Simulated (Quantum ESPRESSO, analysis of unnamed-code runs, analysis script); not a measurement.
# Calculated records

### H_i in BPO4 (I-4): levels and formation energies (Quantum ESPRESSO)

The cell holds 49 atoms: 8 B, 8 P, 32 O and 1 H. Cell: a = 9.101 Å, b = 9.101 Å, c = 9.101 Å, α = 122.5°, β = 122.5°, γ = 85.7°. It derives from BPO4 (space group I-4). Nearest the centre at fractional (0.422, 0.488, 0.361): P44 at 1.04 Å, O5 at 1.07 Å, O16 at 1.51 Å, H49 at 1.80 Å, O45 at 2.13 Å, B1 at 2.40 Å, O36 at 2.43 Å, B25 at 2.50 Å.

- method: Quantum ESPRESSO plane-wave DFT, PBEsol, GBRV 1.5 PBEsol potentials; relaxation of all atoms of a defect supercell (and 2 further levels or steps)
- program: Quantum ESPRESSO 7.5 and analysis script
- settings of one run: k points one point (1/4, 1/4, 1/4), cutoff 544.228 eV, 133 bands, valence P: 5.0, H: 1.0, O: 6.0, B: 3.0 e, potential kinds P: us, H: us, O: us, B: us, pp set GBRV 1.5 PBEsol, ecut scale 0.9, cell from relaxed with Quantum ESPRESSO at this level in an earlier run
- cost: 3 runs, 13 min in all on 4 MPI ranks of Arm Neoverse V2, shared host (the runs of this entry)
- notes: The program’s warnings: the system is metallic, specify occupations. Keep in mind: one k-point off the zone centre stands for the whole zone; periodic copies of the defect are only 8.8 Å apart; PBEsol makes the gap too small and tends to spread out bound carriers.
- gap of the host: 7.34 eV
- level (plus 1/minus 1): 4.08 eV above the valence top
- formation energy at charge plus 1, Fermi level at the valence top, the exchanged atoms from their elements: -1.96 eV
- formation energy at charge 0, Fermi level at the valence top, the exchanged atoms from their elements: 2.78 eV
- formation energy at charge minus 1, Fermi level at the valence top, the exchanged atoms from their elements: 6.21 eV

With Quantum ESPRESSO, H_i has (+1/−1) at 4.08 eV above the valence top, in a gap of 7.34 eV (charges −1 to +1 were run). The largest correction, 0.446 eV at charge −1, is 0.528 eV from the point charge and -0.082 eV from the shift.

[Hosts, paths, dates, database ids (printed as entryN), source tags and the programs' standing remarks are cut or masked in the printed files.]
